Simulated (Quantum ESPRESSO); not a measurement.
# PtTe2: valence-band photoemission, part 9 of 16

Aim: the valence spectrum of PtTe2 from He I to hard X-rays, and which orbitals make each feature.

From the literature, measured:
- Band energy, type-II Dirac point, binding energy below Fermi level: 0.8 eV (ARPES (earlier work); rounded literature ARPES value quoted in the introduction). Quoted in “Topological Type-II Dirac Fermions Approaching the Fermi Level in a Transition Metal Dichalcogenide NiTe2”, 2018, arxiv:1808.07610.
- Band energy, type-II Dirac point, depth below the Fermi level: 0.8 eV (observed value quoted from earlier work; Rounded literature value quoted in passing; depth is relative to the Fermi level, so it depends on the doping of the cited sample.). Quoted in “Defect-induced helicity dependent terahertz emission in Dirac semimetal PtTe2 thin films”, 2024, pmc:10960839.
- Band energy, new 3D Dirac-like dispersion, seen near kz of D, relative to Fermi level: -1.4 eV (ARPES; flux-grown single crystal; Dirac-like feature marked by arrow in ARPES map; energy belongs to a kz near the bulk Dirac point D). “New three-dimensional dispersion in the type-II Dirac semimetals PtTe2 and PdTe2 revealed through Angle Resolved Photoemission Spectroscopy”, 2024, arxiv:2312.15371.

Quantum ESPRESSO 7.5; DFT, PBE, plane waves, ultrasoft GBRV pseudopotentials, scalar-relativistic (the session's first sound run).

So far. Step 6 (With spin–orbit coupling: self-consistent run): The run ends at a pressure of 9.37 GPa, with forces up to 1.1 eV/Å. Step 9 (With spin–orbit coupling: bands): Of the bands kept, 6 cross the Fermi level on this path (spinor bands, one electron each).

The database entry behind the starting cell differs from later determinations by our own check (about 0.4 % short, ideal inner coordinate), so it need not match the best structure at ambient conditions.

## 10. With LDA: self-consistent run

This step: DFT, LDA, plane waves, ultrasoft GBRV pseudopotentials, scalar-relativistic (Quantum ESPRESSO 7.5).

The run is repeated with LDA on the same cell, to see how much the levels hang on the functional.

Contents of scf.in:

```
&control
  calculation = 'scf'
  prefix = 'pes'
  outdir = './tmp'
  pseudo_dir = './pp'
  tprnfor = .true.
  tstress = .true.
/
&system
  ibrav = 0
  nat = 3
  ntyp = 2
  ecutwfc = 40.0
  ecutrho = 200.0
  occupations = 'smearing'
  nbnd = 24
  smearing = 'fd'
  degauss = 0.00147
/
&electrons
  conv_thr = 1.8e-08
  mixing_beta = 0.5
  electron_maxstep = 120
/
ATOMIC_SPECIES
Pt 195.0840 pt_lda_v1.4.uspp.F.UPF
Te 127.6000 te_lda_v1.uspp.F.UPF
CELL_PARAMETERS angstrom
 4.010000000 0.000000000 0.000000000
 -2.005000000 3.472761869 0.000000000
 0.000000000 0.000000000 5.201000000
ATOMIC_POSITIONS crystal
Pt 0.000000000 0.000000000 0.000000000
Te 0.666666667 0.333333333 0.750000000
Te 0.333333333 0.666666667 0.250000000
K_POINTS automatic
6 6 6 0 0 0
```

On the command line:

```console
> OMP_NUM_THREADS=1 mpirun -n 4 pw.x -nk 4 -in scf.in > scf.out
```

The program printed:

```text
[banner, memory and clock lines left out]
Program PWSCF v.7.5 starts

          URL

     Message from routine setup:
     using ibrav=0 with symmetry is DISCOURAGED, use correct ibrav instead

     G-vector sticks info

     bravais-lattice index     =            0
     lattice parameter (alat)  =       7.5778  a.u.
     unit-cell volume          =     488.7681 (a.u.)^3
     number of atoms/cell      =            3
     number of atomic types    =            2
     number of electrons       =        28.00
     number of Kohn-Sham states=           24
     kinetic-energy cutoff     =      40.0000  Ry
     charge density cutoff     =     200.0000  Ry
     scf convergence threshold =      1.8E-08
     mixing beta               =       0.5000
     number of iterations used =            8  plain     mixing
     Exchange-correlation= SLA  PZ   NOGX NOGC
                           (   1   1   0   0   0   0   0)

     celldm(1)=   7.577802  celldm(2)=   0.000000  celldm(3)=   0.000000
     celldm(4)=   0.000000  celldm(5)=   0.000000  celldm(6)=   0.000000

     crystal axes: (cart. coord. in units of alat)
               a(1) = (   1.000000   0.000000   0.000000 )
               a(2) = (  -0.500000   0.866025   0.000000 )
               a(3) = (   0.000000   0.000000   1.297007 )

     reciprocal axes: (cart. coord. in units 2 pi/alat)
               b(1) = (  1.000000  0.577350 -0.000000 )
               b(2) = (  0.000000  1.154701  0.000000 )
               b(3) = (  0.000000 -0.000000  0.771006 )

     PseudoPot. # 1 for Pt read from file:
     ./pp/pt_lda_v1.4.uspp.F.UPF
     Pseudo is Ultrasoft + core correction, Zval = 16.0
     Generated by new atomic code, or converted to UPF format
     Using radial grid of  985 points,  6 beta functions with:
                l(1) =   0
                l(2) =   0
                l(3) =   1
                l(4) =   1
                l(5) =   2
                l(6) =   2
     Q(r) pseudized with  8 coefficients,  rinner =    1.300   1.300   1.300
                                                       1.300   1.300

     PseudoPot. # 2 for Te read from file:
     ./pp/te_lda_v1.uspp.F.UPF
     Pseudo is Ultrasoft + core correction, Zval =  6.0
     Generated by new atomic code, or converted to UPF format
     Using radial grid of  891 points,  5 beta functions with:
                l(1) =   0
                l(2) =   0
                l(3) =   1
                l(4) =   1
                l(5) =   2
     Q(r) pseudized with  6 coefficients,  rinner =    1.800   1.800   1.800
                                                       1.800   1.800

     atomic species   valence    mass     pseudopotential
     Pt               16.00   195.08400     Pt( 1.00)
     Te                6.00   127.60000     Te( 1.00)

     12 Sym. Ops., with inversion, found

   Cartesian axes

     site n.     atom                  positions (alat units)
         1        Pt     tau(   1) = (   0.0000000   0.0000000   0.0000000  )
         2        Te     tau(   2) = (   0.5000000   0.2886751   0.9727556  )
         3        Te     tau(   3) = (  -0.0000000   0.5773503   0.3242519  )

     number of k points=    34  Fermi-Dirac smearing, width (Ry)=  0.0015
                       cart. coord. in units 2pi/alat
        k(    1) = (   0.0000000   0.0000000   0.0000000), wk =   0.0092593
        k(    2) = (   0.0000000   0.0000000   0.1285009), wk =   0.0185185
        k(    3) = (   0.0000000   0.0000000   0.2570019), wk =   0.0185185
        k(    4) = (   0.0000000   0.0000000  -0.3855028), wk =   0.0092593
        k(    5) = (   0.0000000   0.1924501   0.0000000), wk =   0.0555556
        k(    6) = (   0.0000000   0.1924501   0.1285009), wk =   0.0555556
        k(    7) = (   0.0000000   0.1924501   0.2570019), wk =   0.0555556
        k(    8) = (   0.0000000   0.1924501  -0.3855028), wk =   0.0555556
        k(    9) = (   0.0000000   0.3849002   0.0000000), wk =   0.0555556
        k(   10) = (   0.0000000   0.3849002   0.1285009), wk =   0.0555556
        k(   11) = (   0.0000000   0.3849002   0.2570019), wk =   0.0555556
        k(   12) = (   0.0000000   0.3849002  -0.3855028), wk =   0.0555556
        k(   13) = (   0.0000000  -0.5773503   0.0000000), wk =   0.0277778
        k(   14) = (   0.0000000  -0.5773503   0.1285009), wk =   0.0555556
        k(   15) = (   0.0000000  -0.5773503   0.2570019), wk =   0.0555556
        k(   16) = (   0.0000000  -0.5773503  -0.3855028), wk =   0.0277778
[...]
k(   27) = (   0.3333333   0.5773503   0.2570019), wk =   0.0370370
        k(   28) = (   0.3333333   0.5773503  -0.3855028), wk =   0.0185185
        k(   29) = (   0.0000000   0.1924501  -0.1285009), wk =   0.0555556
        k(   30) = (   0.0000000   0.1924501  -0.2570019), wk =   0.0555556
        k(   31) = (   0.0000000   0.3849002  -0.1285009), wk =   0.0555556
        k(   32) = (   0.0000000   0.3849002  -0.2570019), wk =   0.0555556
        k(   33) = (  -0.1666667   0.4811252  -0.1285009), wk =   0.1111111
        k(   34) = (  -0.1666667   0.4811252  -0.2570019), wk =   0.1111111

     Dense  grid:    23349 G-vectors     FFT dimensions: (  36,  36,  45)

     Smooth grid:    16671 G-vectors     FFT dimensions: (  32,  32,  40)

     Initial potential from superposition of free atoms

     starting charge      27.4996, renormalised to      28.0000

     negative rho (up, down):  1.760E-01 0.000E+00
     Starting wfcs are   20 randomized atomic wfcs +    4 random wfcs

     per-process dynamical memory:    28.6 Mb

     Self-consistent Calculation

     iteration #  1     ecut=    40.00 Ry     beta= 0.50
     Davidson diagonalization with overlap
     ethr =  1.00E-02,  avg # of iterations =  6.0

     negative rho (up, down):  1.637E-01 0.000E+00

     total energy              =    -263.05204592 Ry
     estimated scf accuracy    <       1.83944787 Ry

     iteration #  2     ecut=    40.00 Ry     beta= 0.50
     Davidson diagonalization with overlap
     ethr =  6.57E-03,  avg # of iterations =  2.0

     negative rho (up, down):  1.677E-01 0.000E+00

     total energy              =    -263.66205981 Ry
     estimated scf accuracy    <       2.52894470 Ry

     iteration #  3     ecut=    40.00 Ry     beta= 0.50
     Davidson diagonalization with overlap
     ethr =  6.57E-03,  avg # of iterations =  1.3

     negative rho (up, down):  1.670E-01 0.000E+00

     total energy              =    -263.95193363 Ry
     estimated scf accuracy    <       0.05744763 Ry

     iteration #  4     ecut=    40.00 Ry     beta= 0.50
     Davidson diagonalization with overlap
     ethr =  2.05E-04,  avg # of iterations =  3.1

     negative rho (up, down):  1.662E-01 0.000E+00

     total energy              =    -263.96353678 Ry
     estimated scf accuracy    <       0.00259233 Ry

     iteration #  5     ecut=    40.00 Ry     beta= 0.50
     Davidson diagonalization with overlap
     ethr =  9.26E-06,  avg # of iterations =  5.8

     negative rho (up, down):  1.663E-01 0.000E+00

     total energy              =    -263.96357869 Ry
     estimated scf accuracy    <       0.00050852 Ry

     iteration #  6     ecut=    40.00 Ry     beta= 0.50
     Davidson diagonalization with overlap
     ethr =  1.82E-06,  avg # of iterations =  2.4

     negative rho (up, down):  1.664E-01 0.000E+00

     total energy              =    -263.96370702 Ry
     estimated scf accuracy    <       0.00013327 Ry

     iteration #  7     ecut=    40.00 Ry     beta= 0.50
     Davidson diagonalization with overlap
     ethr =  4.76E-07,  avg # of iterations =  1.1

     negative rho (up, down):  1.664E-01 0.000E+00

     total energy              =    -263.96373112 Ry
     estimated scf accuracy    <       0.00000091 Ry

     iteration #  8     ecut=    40.00 Ry     beta= 0.50
     Davidson diagonalization with overlap
     ethr =  3.25E-09,  avg # of iterations =  4.2

     negative rho (up, down):  1.664E-01 0.000E+00

     total energy              =    -263.96373189 Ry
     estimated scf accuracy    <       0.00000088 Ry

     iteration #  9     ecut=    40.00 Ry     beta= 0.50
     Davidson diagonalization with overlap
     ethr =  3.14E-09,  avg # of iterations =  1.6

     negative rho (up, down):  1.664E-01 0.000E+00

     total energy              =    -263.96373206 Ry
     estimated scf accuracy    <       0.00000003 Ry

     iteration # 10     ecut=    40.00 Ry     beta= 0.50
     Davidson diagonalization with overlap
     ethr =  1.18E-10,  avg # of iterations =  1.9

     negative rho (up, down):  1.664E-01 0.000E+00

     End of self-consistent calculation

          k = 0.0000 0.0000 0.0000 (  2125 PWs)   bands (ev):

   -42.6131 -42.6131 -42.4838  -3.3359   0.1820   4.1502   4.9380   4.9380
     7.0645   7.0645   8.3515  10.4392  10.4392  12.2000  12.2000  12.3539
    13.6896  15.3161  16.9237  16.9237  20.7473  21.1842  21.1843  21.2689

          k = 0.0000 0.0000 0.1285 (  2120 PWs)   bands (ev):

   -42.6131 -42.6131 -42.4837  -3.2171  -0.2236   4.6711   4.9546   4.9546
     7.0538   7.0538   8.3825  10.2730  10.2730  11.6959  12.4746  12.4746
    13.8728  15.8285  16.7351  16.7351  20.1459  20.1459  20.3774  21.1182

          k = 0.0000 0.0000 0.2570 (  2084 PWs)   bands (ev):

   -42.6130 -42.6130 -42.4837  -2.8983  -0.9826   4.9885   4.9885   5.6940
     7.0344   7.0344   8.4954  10.0039  10.0039  10.4496  13.0288  13.0288
    14.5243  16.2912  16.2912  16.5369  19.0925  19.2182  19.2182  19.4633

          k = 0.0000 0.0000-0.3855 (  2060 PWs)   bands (ev):

   -42.6130 -42.6130 -42.4837  -2.6398  -1.4214   5.0057   5.0057   6.2675
     7.0256   7.0256   8.6770   9.6663   9.8873   9.8873  13.3474  13.3474
    15.0765  16.0030  16.0030  16.8133  18.3632  18.6018  18.9057  18.9057

          k = 0.0000 0.1925 0.0000 (  2095 PWs)   bands (ev):

   -42.6143 -42.6133 -42.4835  -3.0252   0.0001   4.4813   5.1126   5.1784
     6.7455   6.9379   7.9123   9.1767   9.7370  10.8746  12.5974  12.6843
    14.9048  16.0028  17.5635  17.6102  18.5863  19.3784  19.4597  21.9339

          k = 0.0000 0.1925 0.1285 (  2097 PWs)   bands (ev):

   -42.6143 -42.6133 -42.4835  -2.9142  -0.2846   4.4906   5.0849   5.5390
[...]
k = 0.0000 0.1925 0.2570 (  2092 PWs)   bands (ev):

[...]
k = 0.0000 0.1925-0.3855 (  2082 PWs)   bands (ev):

[...]
k = 0.0000 0.3849 0.0000 (  2093 PWs)   bands (ev):

[...]
k = 0.0000 0.3849 0.1285 (  2079 PWs)   bands (ev):

[...]
k = 0.0000 0.3849 0.2570 (  2099 PWs)   bands (ev):

[...]
k = 0.0000 0.3849-0.3855 (  2102 PWs)   bands (ev):

[...]
k = 0.0000-0.5774 0.0000 (  2062 PWs)   bands (ev):

[...]
k = 0.0000-0.5774 0.1285 (  2070 PWs)   bands (ev):

[...]
k = 0.0000-0.5774 0.2570 (  2100 PWs)   bands (ev):

[...]
k = 0.0000-0.5774-0.3855 (  2100 PWs)   bands (ev):

[...]
k = 0.1667 0.2887 0.0000 (  2095 PWs)   bands (ev):

[...]
k = 0.1667 0.2887 0.1285 (  2091 PWs)   bands (ev):

[...]
k = 0.1667 0.2887 0.2570 (  2090 PWs)   bands (ev):

[...]
k = 0.1667 0.2887-0.3855 (  2094 PWs)   bands (ev):

[...]
k = 0.1667 0.4811 0.0000 (  2079 PWs)   bands (ev):

[...]
k = 0.1667 0.4811 0.1285 (  2078 PWs)   bands (ev):

[...]
k = 0.1667 0.4811 0.2570 (  2083 PWs)   bands (ev):

[...]
k = 0.1667 0.4811-0.3855 (  2088 PWs)   bands (ev):

[...]
k = 0.3333 0.5774 0.0000 (  2082 PWs)   bands (ev):

[...]
k = 0.3333 0.5774 0.1285 (  2067 PWs)   bands (ev):

[...]
k = 0.3333 0.5774 0.2570 (  2088 PWs)   bands (ev):

[...]
k = 0.3333 0.5774-0.3855 (  2082 PWs)   bands (ev):

[...]
k = 0.0000 0.1925-0.1285 (  2097 PWs)   bands (ev):

[...]
k = 0.0000 0.1925-0.2570 (  2092 PWs)   bands (ev):

[...]
k = 0.0000 0.3849-0.1285 (  2079 PWs)   bands (ev):

[...]
k = 0.0000 0.3849-0.2570 (  2099 PWs)   bands (ev):

[...]
6.6836   6.8134   7.6887   8.0342   8.8624   9.2093  12.3925  12.9217
    14.9158  15.8223  18.0224  18.8747  18.8775  20.8878  21.2980  21.9324

          k =-0.1667 0.4811-0.1285 (  2078 PWs)   bands (ev):

   -42.6174 -42.6149 -42.4829  -1.4475  -0.8373   4.4037   5.3490   5.6322
     6.2122   6.7313   7.4081   7.7667   8.4313   9.2352  11.6750  12.4120
    14.9039  16.3861  17.6013  18.6904  20.0758  20.5355  22.5669  23.3283

          k =-0.1667 0.4811-0.2570 (  2083 PWs)   bands (ev):

   -42.6175 -42.6149 -42.4829  -1.2363  -0.9878   4.2400   4.9748   5.7654
     6.1762   6.7951   7.4289   7.6307   8.5616   9.1800  11.7002  13.4504
    15.5436  16.3363  18.0919  18.3081  19.5655  20.0662  21.7341  23.1273

     the Fermi energy is    10.9906 ev

!    total energy              =    -263.96373206 Ry
     estimated scf accuracy    <          2.6E-10 Ry
     smearing contrib. (-TS)   =      -0.00017795 Ry
     internal energy E=F+TS    =    -263.96355411 Ry

     The total energy is F=E-TS. E is the sum of the following terms:
     one-electron contribution =     -96.74119974 Ry
     hartree contribution      =      63.35190691 Ry
     xc contribution           =     -85.80894501 Ry
     ewald contribution        =    -144.76531627 Ry

     convergence has been achieved in  10 iterations

     negative rho (up, down):  1.664E-01 0.000E+00

     Forces acting on atoms (cartesian axes, Ry/au):

     atom    1 type  1   force =     0.00000000    0.00000000    0.00000000
     atom    2 type  2   force =     0.00000000    0.00000000   -0.03287461
     atom    3 type  2   force =     0.00000000    0.00000000    0.03287461

     Total force =     0.046492     Total SCF correction =     0.000011

     Computing stress (Cartesian axis) and pressure

     negative rho (up, down):  1.664E-01 0.000E+00
          total   stress  (Ry/bohr**3)                   (kbar)     P=       31.77
   0.00023362  -0.00000000  -0.00000000           34.37       -0.00       -0.00
   0.00000000   0.00023362  -0.00000000            0.00       34.37       -0.00
  -0.00000000  -0.00000000   0.00018061           -0.00       -0.00       26.57

     XML data file, charge density, pseudopotentials, collected wavefunctions

                                        0.00s GPU  (     362 calls)
```

Elapsed: 7.8 s, on 4 MPI ranks of Arm Neoverse V1, shared host; 31 s of CPU time.

This step gave:

* free energy: -3591.4095 eV
* Fermi energy: 10.99 eV
* pressure: 3.177 GPa

The run ends at a pressure of 3.18 GPa, with forces up to 0.85 eV/Å.

(Part 9 of 16 ends here.)

[Logs are printed without paths, hosts, clocks, repeated set-up lines and the standing remarks that a program may print on its own settings, such as how far it seeks lower states.]

[Hosts, paths, dates, database ids (printed as entryN), source tags and the programs' standing remarks are cut or masked in the printed files.]

[Maps of the electrostatic potential energy from the unnamed code leave out the sawtooth potential of an applied field or a dipole correction, so their vacuum need not be flat; work functions include it.]

[Peak lists hold at most the 14 tallest peaks of each spectrum; further lines can be left out.]
